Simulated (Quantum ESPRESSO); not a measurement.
# Grüneisen parameters and expansion of MgS (Fm-3m), part 3 of 8

Wanted: mode Grüneisen parameters of MgS and a free-energy fit over volumes.

What experiment has found for this phase:
- heat capacity C_P per formula unit 45.6 J/mol/K near room temperature (given in “High-Throughput Prediction of Finite-Temperature Properties using the Quasi-Harmonic Approximation”, 2016, arXiv:1603.06924)

Quantum ESPRESSO 7.5; DFT PBEsol, scalar-relativistic, plane waves, GBRV ultrasoft pseudopotentials.

So far. Step 2 (Probe on a coarse mesh): The start is under -1.0 GPa at this level and looks like an insulator or semiconductor on this mesh. Step 3 (Relaxation): After the last step pw.x solved the final cell once more on a basis chosen for it, which moves the energy without moving the atoms.

## Step 4: Ground state at this cell

A tight ground state at this cell gives the energy of this member; its pressure is the stress at this cutoff, which can carry an offset from the finite basis.

Contents of scf.in:

```
&control
   calculation = 'scf'
   prefix = 'x'
   outdir = './tmp'
   pseudo_dir = './pseudo'
   tprnfor = .true.
   tstress = .true.
/
&system
   ibrav = 0
   nat = 2
   ntyp = 2
   ecutwfc = 45.0
   ecutrho = 270.0
   occupations = 'fixed'
   nbnd = 10
/
&electrons
   conv_thr = 1.0d-12
   mixing_beta = 0.7
   electron_maxstep = 100
/
ATOMIC_SPECIES
 Mg     24.3050  Mg.upf
 S      32.0600  S.upf
CELL_PARAMETERS angstrom
     0.000000000    2.589655465    2.589655465
     2.589655465    0.000000000    2.589655465
     2.589655465    2.589655465    0.000000000
ATOMIC_POSITIONS crystal
 Mg     0.000000000   0.000000000   0.000000000
 S      0.500000000   0.500000000   0.500000000
K_POINTS automatic
 8 8 8 0 0 0
```

Started as:

```
$ OMP_NUM_THREADS=1 mpirun -n 8 pw.x -nk 8 -in scf.in > scf.out
```

The program printed:

```text
[banner, memory and clock lines left out]
Program PWSCF v.7.5

     Message from routine setup:
     using ibrav=0 with symmetry is DISCOURAGED, use correct ibrav instead

     G-vector sticks info

     bravais-lattice index     =            0
     lattice parameter (alat)  =       6.9208  a.u.
     unit-cell volume          =     234.3973 (a.u.)^3
     number of atoms/cell      =            2
     number of atomic types    =            2
     number of electrons       =        16.00
     number of Kohn-Sham states=           10
     kinetic-energy cutoff     =      45.0000  Ry
     charge density cutoff     =     270.0000  Ry
     scf convergence threshold =      1.0E-12
     mixing beta               =       0.7000
     number of iterations used =            8  plain     mixing
     Exchange-correlation= SLA  PW   PSX  PSC
                           (   1   4  10   8   0   0   0)

     celldm(1)=   6.920793  celldm(2)=   0.000000  celldm(3)=   0.000000
     celldm(4)=   0.000000  celldm(5)=   0.000000  celldm(6)=   0.000000

     crystal axes: (cart. coord. in units of alat)
               a(1) = (   0.000000   0.707107   0.707107 )
               a(2) = (   0.707107   0.000000   0.707107 )
               a(3) = (   0.707107   0.707107   0.000000 )

     reciprocal axes: (cart. coord. in units 2 pi/alat)
               b(1) = ( -0.707107  0.707107  0.707107 )
               b(2) = (  0.707107 -0.707107  0.707107 )
               b(3) = (  0.707107  0.707107 -0.707107 )

     PseudoPot. # 1 for Mg read from file:
     ./pseudo/Mg.upf
     Pseudo is Ultrasoft, Zval = 10.0
     Using radial grid of  821 points,  7 beta functions with:
                l(1) =   0
                l(2) =   0
                l(3) =   0
                l(4) =   1
                l(5) =   1
                l(6) =   2
                l(7) =   2
     Q(r) pseudized with  8 coefficients,  rinner =    1.200   1.200   1.200
                                                       1.200   1.200

     PseudoPot. # 2 for S  read from file:
     ./pseudo/S.upf
     Pseudo is Ultrasoft + core correction, Zval =  6.0
     Using radial grid of  907 points,  6 beta functions with:
                l(1) =   0
                l(2) =   0
                l(3) =   1
                l(4) =   1
                l(5) =   2
                l(6) =   2
     Q(r) pseudized with  8 coefficients,  rinner =    1.300   1.300   1.300
                                                       1.300   1.300

     atomic species   valence    mass     pseudopotential
     Mg               10.00    24.30500     Mg( 1.00)
     S                 6.00    32.06000     S ( 1.00)

     48 Sym. Ops., with inversion, found

   Cartesian axes

     site n.     atom                  positions (alat units)
         1        Mg     tau(   1) = (   0.0000000   0.0000000   0.0000000  )
         2        S      tau(   2) = (   0.7071068   0.7071068   0.7071068  )

     number of k points=    29
                       cart. coord. in units 2pi/alat
        k(    1) = (   0.0000000   0.0000000   0.0000000), wk =   0.0039062
        k(    2) = (   0.0883883   0.0883883  -0.0883883), wk =   0.0312500
        k(    3) = (   0.1767767   0.1767767  -0.1767767), wk =   0.0312500
        k(    4) = (   0.2651650   0.2651650  -0.2651650), wk =   0.0312500
        k(    5) = (  -0.3535534  -0.3535534   0.3535534), wk =   0.0156250
        k(    6) = (   0.1767767   0.0000000   0.0000000), wk =   0.0234375
        k(    7) = (   0.2651650   0.0883883  -0.0883883), wk =   0.0937500
        k(    8) = (   0.3535534   0.1767767  -0.1767767), wk =   0.0937500
        k(    9) = (  -0.2651650  -0.4419417   0.4419417), wk =   0.0937500
        k(   10) = (  -0.1767767  -0.3535534   0.3535534), wk =   0.0937500
        k(   11) = (  -0.0883883  -0.2651650   0.2651650), wk =   0.0937500
        k(   12) = (   0.0000000  -0.1767767   0.1767767), wk =   0.0468750
        k(   13) = (   0.3535534   0.0000000   0.0000000), wk =   0.0234375
        k(   14) = (   0.4419417   0.0883883  -0.0883883), wk =   0.0937500
        k(   15) = (  -0.1767767  -0.5303301   0.5303301), wk =   0.0937500
        k(   16) = (  -0.0883883  -0.4419417   0.4419417), wk =   0.0937500
[...]
k(   22) = (   0.3535534   0.1767767   0.0000000), wk =   0.0937500
        k(   23) = (  -0.2651650  -0.4419417   0.6187184), wk =   0.1875000
        k(   24) = (  -0.1767767  -0.3535534   0.5303301), wk =   0.0937500
        k(   25) = (  -0.1767767  -0.5303301   0.7071068), wk =   0.0937500
        k(   26) = (  -0.0883883  -0.4419417   0.6187184), wk =   0.1875000
        k(   27) = (   0.0000000  -0.3535534   0.5303301), wk =   0.0937500
        k(   28) = (  -0.7071068   0.1767767  -0.0000000), wk =   0.0468750
        k(   29) = (  -0.7071068   0.3535534   0.0000000), wk =   0.0234375

     Dense  grid:    17477 G-vectors     FFT dimensions: (  40,  40,  40)

     Smooth grid:     9577 G-vectors     FFT dimensions: (  30,  30,  30)

     Initial potential from superposition of free atoms

     starting charge      15.6997, renormalised to      16.0000
     Starting wfcs are    9 randomized atomic wfcs +    1 random wfcs

     per-process dynamical memory:    26.5 Mb

     Self-consistent Calculation

     iteration #  1     ecut=    45.00 Ry     beta= 0.70
     Davidson diagonalization with overlap
     ethr =  1.00E-02,  avg # of iterations =  5.3

     Threshold (ethr) on eigenvalues was too large:
     Diagonalizing with lowered threshold

     Davidson diagonalization with overlap
     ethr =  9.83E-04,  avg # of iterations =  1.3

     total energy              =    -149.30129930 Ry
     estimated scf accuracy    <       0.15500760 Ry

     iteration #  2     ecut=    45.00 Ry     beta= 0.70
     Davidson diagonalization with overlap
     ethr =  9.69E-04,  avg # of iterations =  2.3

     total energy              =    -149.34237171 Ry
     estimated scf accuracy    <       0.02218895 Ry

     iteration #  3     ecut=    45.00 Ry     beta= 0.70
     Davidson diagonalization with overlap
     ethr =  1.39E-04,  avg # of iterations =  2.9

     total energy              =    -149.34616351 Ry
     estimated scf accuracy    <       0.00044885 Ry

     iteration #  4     ecut=    45.00 Ry     beta= 0.70
     Davidson diagonalization with overlap
     ethr =  2.81E-06,  avg # of iterations =  4.9

     total energy              =    -149.34621797 Ry
     estimated scf accuracy    <       0.00002747 Ry

     iteration #  5     ecut=    45.00 Ry     beta= 0.70
     Davidson diagonalization with overlap
     ethr =  1.72E-07,  avg # of iterations =  2.2

     total energy              =    -149.34622461 Ry
     estimated scf accuracy    <       0.00000014 Ry

     iteration #  6     ecut=    45.00 Ry     beta= 0.70
     Davidson diagonalization with overlap
     ethr =  8.48E-10,  avg # of iterations =  5.7

     total energy              =    -149.34622502 Ry
     estimated scf accuracy    <       0.00000008 Ry

     iteration #  7     ecut=    45.00 Ry     beta= 0.70
     Davidson diagonalization with overlap
     ethr =  4.84E-10,  avg # of iterations =  2.0

     total energy              =    -149.34622504 Ry
     estimated scf accuracy    <          7.0E-10 Ry

     iteration #  8     ecut=    45.00 Ry     beta= 0.70
     Davidson diagonalization with overlap
     ethr =  4.40E-12,  avg # of iterations =  4.0

     total energy              =    -149.34622504 Ry
     estimated scf accuracy    <          9.2E-11 Ry

     iteration #  9     ecut=    45.00 Ry     beta= 0.70
     Davidson diagonalization with overlap
     ethr =  5.74E-13,  avg # of iterations =  3.0

     End of self-consistent calculation

          k = 0.0000 0.0000 0.0000 (  1243 PWs)   bands (ev):

   -67.9952 -34.9522 -34.9522 -34.9522  -6.4194   6.3396   6.3396   6.3396
    10.0414  14.1440

          k = 0.0884 0.0884-0.0884 (  1209 PWs)   bands (ev):

   -67.9951 -34.9531 -34.9523 -34.9523  -6.2625   5.2625   6.2338   6.2338
    10.8450  13.8376

          k = 0.1768 0.1768-0.1768 (  1203 PWs)   bands (ev):

   -67.9950 -34.9557 -34.9526 -34.9526  -5.8371   3.4598   6.0040   6.0040
    11.2150  14.0582

          k = 0.2652 0.2652-0.2652 (  1191 PWs)   bands (ev):

   -67.9948 -34.9582 -34.9529 -34.9529  -5.3145   1.9758   5.8024   5.8024
    10.9015  13.4013

          k =-0.3536-0.3536 0.3536 (  1194 PWs)   bands (ev):

   -67.9948 -34.9593 -34.9530 -34.9530  -5.0528   1.3776   5.7255   5.7255
    10.7544  13.1560

          k = 0.1768 0.0000 0.0000 (  1211 PWs)   bands (ev):

   -67.9951 -34.9531 -34.9525 -34.9525  -6.2112   5.3053   6.0021   6.0021
    11.2022  13.1685

          k = 0.2652 0.0884-0.0884 (  1204 PWs)   bands (ev):

   -67.9950 -34.9550 -34.9529 -34.9528  -5.8767   3.9625   5.7066   5.7602
    11.8011  13.0343

          k = 0.3536 0.1768-0.1768 (  1193 PWs)   bands (ev):

   -67.9948 -34.9574 -34.9532 -34.9532  -5.3799   2.4889   5.3890   5.5193
    11.5242  12.8917

          k =-0.2652-0.4419 0.4419 (  1196 PWs)   bands (ev):

   -67.9948 -34.9588 -34.9537 -34.9533  -5.0078   1.6226   5.0601   5.5199
    11.3959  12.5859

          k =-0.1768-0.3536 0.3536 (  1194 PWs)   bands (ev):

   -67.9948 -34.9585 -34.9538 -34.9530  -5.0946   1.8149   4.9327   5.7045
    11.5711  12.7610

          k =-0.0884-0.2652 0.2652 (  1194 PWs)   bands (ev):

   -67.9949 -34.9566 -34.9536 -34.9526  -5.5516   2.9373   5.0887   5.9927
    11.9234  13.4234

          k = 0.0000-0.1768 0.1768 (  1217 PWs)   bands (ev):

   -67.9950 -34.9544 -34.9529 -34.9523  -6.0161   4.3460   5.5982   6.2268
    11.7043  13.4100

          k = 0.3536 0.0000 0.0000 (  1198 PWs)   bands (ev):

   -67.9949 -34.9554 -34.9534 -34.9534  -5.6557   3.7225   5.3364   5.3364
    11.3220  11.7790

          k = 0.4419 0.0884-0.0884 (  1202 PWs)   bands (ev):

   -67.9948 -34.9569 -34.9540 -34.9539  -5.2558   2.8497   4.8107   5.1015
    10.7682  11.8686

          k =-0.1768-0.5303 0.5303 (  1197 PWs)   bands (ev):

   -67.9947 -34.9579 -34.9549 -34.9539  -4.8855   2.1842   4.0556   5.0947
[...]
k =-0.0884-0.4419 0.4419 (  1185 PWs)   bands (ev):

   -67.9947 -34.9578 -34.9555 -34.9536  -4.8284   2.1451   3.6018   5.3180
[...]
k = 0.0000-0.3536 0.3536 (  1195 PWs)   bands (ev):

[...]
k = 0.5303-0.0000 0.0000 (  1202 PWs)   bands (ev):

[...]
k =-0.0884-0.6187 0.6187 (  1191 PWs)   bands (ev):

[...]
k = 0.0000-0.5303 0.5303 (  1202 PWs)   bands (ev):

[...]
k =-0.7071 0.0000 0.0000 (  1186 PWs)   bands (ev):

[...]
k = 0.3536 0.1768 0.0000 (  1196 PWs)   bands (ev):

   -67.9949 -34.9563 -34.9539 -34.9530  -5.5047   3.1904   4.8297   5.6371
    12.1195  12.6765

          k =-0.2652-0.4419 0.6187 (  1191 PWs)   bands (ev):

   -67.9948 -34.9576 -34.9546 -34.9534  -5.0633   2.3216   4.2742   5.3134
    11.9120  12.6327

          k =-0.1768-0.3536 0.5303 (  1198 PWs)   bands (ev):

   -67.9947 -34.9582 -34.9549 -34.9537  -4.8509   1.9134   4.1265   5.1479
    11.8647  12.3446

          k =-0.1768-0.5303 0.7071 (  1191 PWs)   bands (ev):

   -67.9947 -34.9576 -34.9549 -34.9542  -4.9192   2.4772   4.2291   4.6973
    10.6552  11.9325

          k =-0.0884-0.4419 0.6187 (  1193 PWs)   bands (ev):

   -67.9947 -34.9575 -34.9559 -34.9544  -4.7010   2.4576   3.4174   4.5359
    11.0033  13.1292

          k = 0.0000-0.3536 0.5303 (  1189 PWs)   bands (ev):

   -67.9947 -34.9572 -34.9562 -34.9540  -4.7686   2.5281   3.2458   4.8386
    11.5434  13.4775

          k =-0.7071 0.1768-0.0000 (  1192 PWs)   bands (ev):

   -67.9947 -34.9579 -34.9553 -34.9548  -4.6478   2.2751   4.0119   4.2225
    10.1096  11.6623

          k =-0.7071 0.3536 0.0000 (  1176 PWs)   bands (ev):

   -67.9947 -34.9566 -34.9566 -34.9548  -4.6226   3.0048   3.0048   3.9108
    11.5956  14.1756

     highest occupied, lowest unoccupied level (ev):     6.3396    9.0734

!    total energy              =    -149.34622504 Ry
     estimated scf accuracy    <          6.4E-13 Ry

     The total energy is the sum of the following terms:
     one-electron contribution =     -98.04267517 Ry
     hartree contribution      =      50.88535499 Ry
     xc contribution           =     -25.12011370 Ry
     ewald contribution        =     -77.06879116 Ry

     convergence has been achieved in   9 iterations

     Forces acting on atoms (cartesian axes, Ry/au):

     atom    1 type  1   force =     0.00000000   -0.00000000    0.00000000
     atom    2 type  2   force =     0.00000000    0.00000000    0.00000000

     Total force =     0.000000     Total SCF correction =     0.000000

     Computing stress (Cartesian axis) and pressure

          total   stress  (Ry/bohr**3)                   (kbar)     P=        0.03
   0.00000023   0.00000000   0.00000000            0.03        0.00        0.00
   0.00000000   0.00000023   0.00000000            0.00        0.03        0.00
   0.00000000   0.00000000   0.00000023            0.00        0.00        0.03

     XML data file, charge density, pseudopotentials, collected wavefunctions
```

The job ended after 2.8 s (8 MPI ranks of Arm Neoverse V2, shared host).

On a basis chosen for the relaxed cell the pressure is 0.0030 GPa, small enough for phonons.

[end of part 3 of 8]

[Logs are printed without paths, hosts, clocks, repeated set-up lines and the standing remarks that a program may print on its own settings, such as how far it seeks lower states.]

[Hosts, paths, dates, database ids (printed as entryN), source tags and the programs' standing remarks are cut or masked in the printed files.]

[A step with changed settings may run another functional than the one named; its input shows which.]

[Of the runs on displaced cells, only some may be shown.]
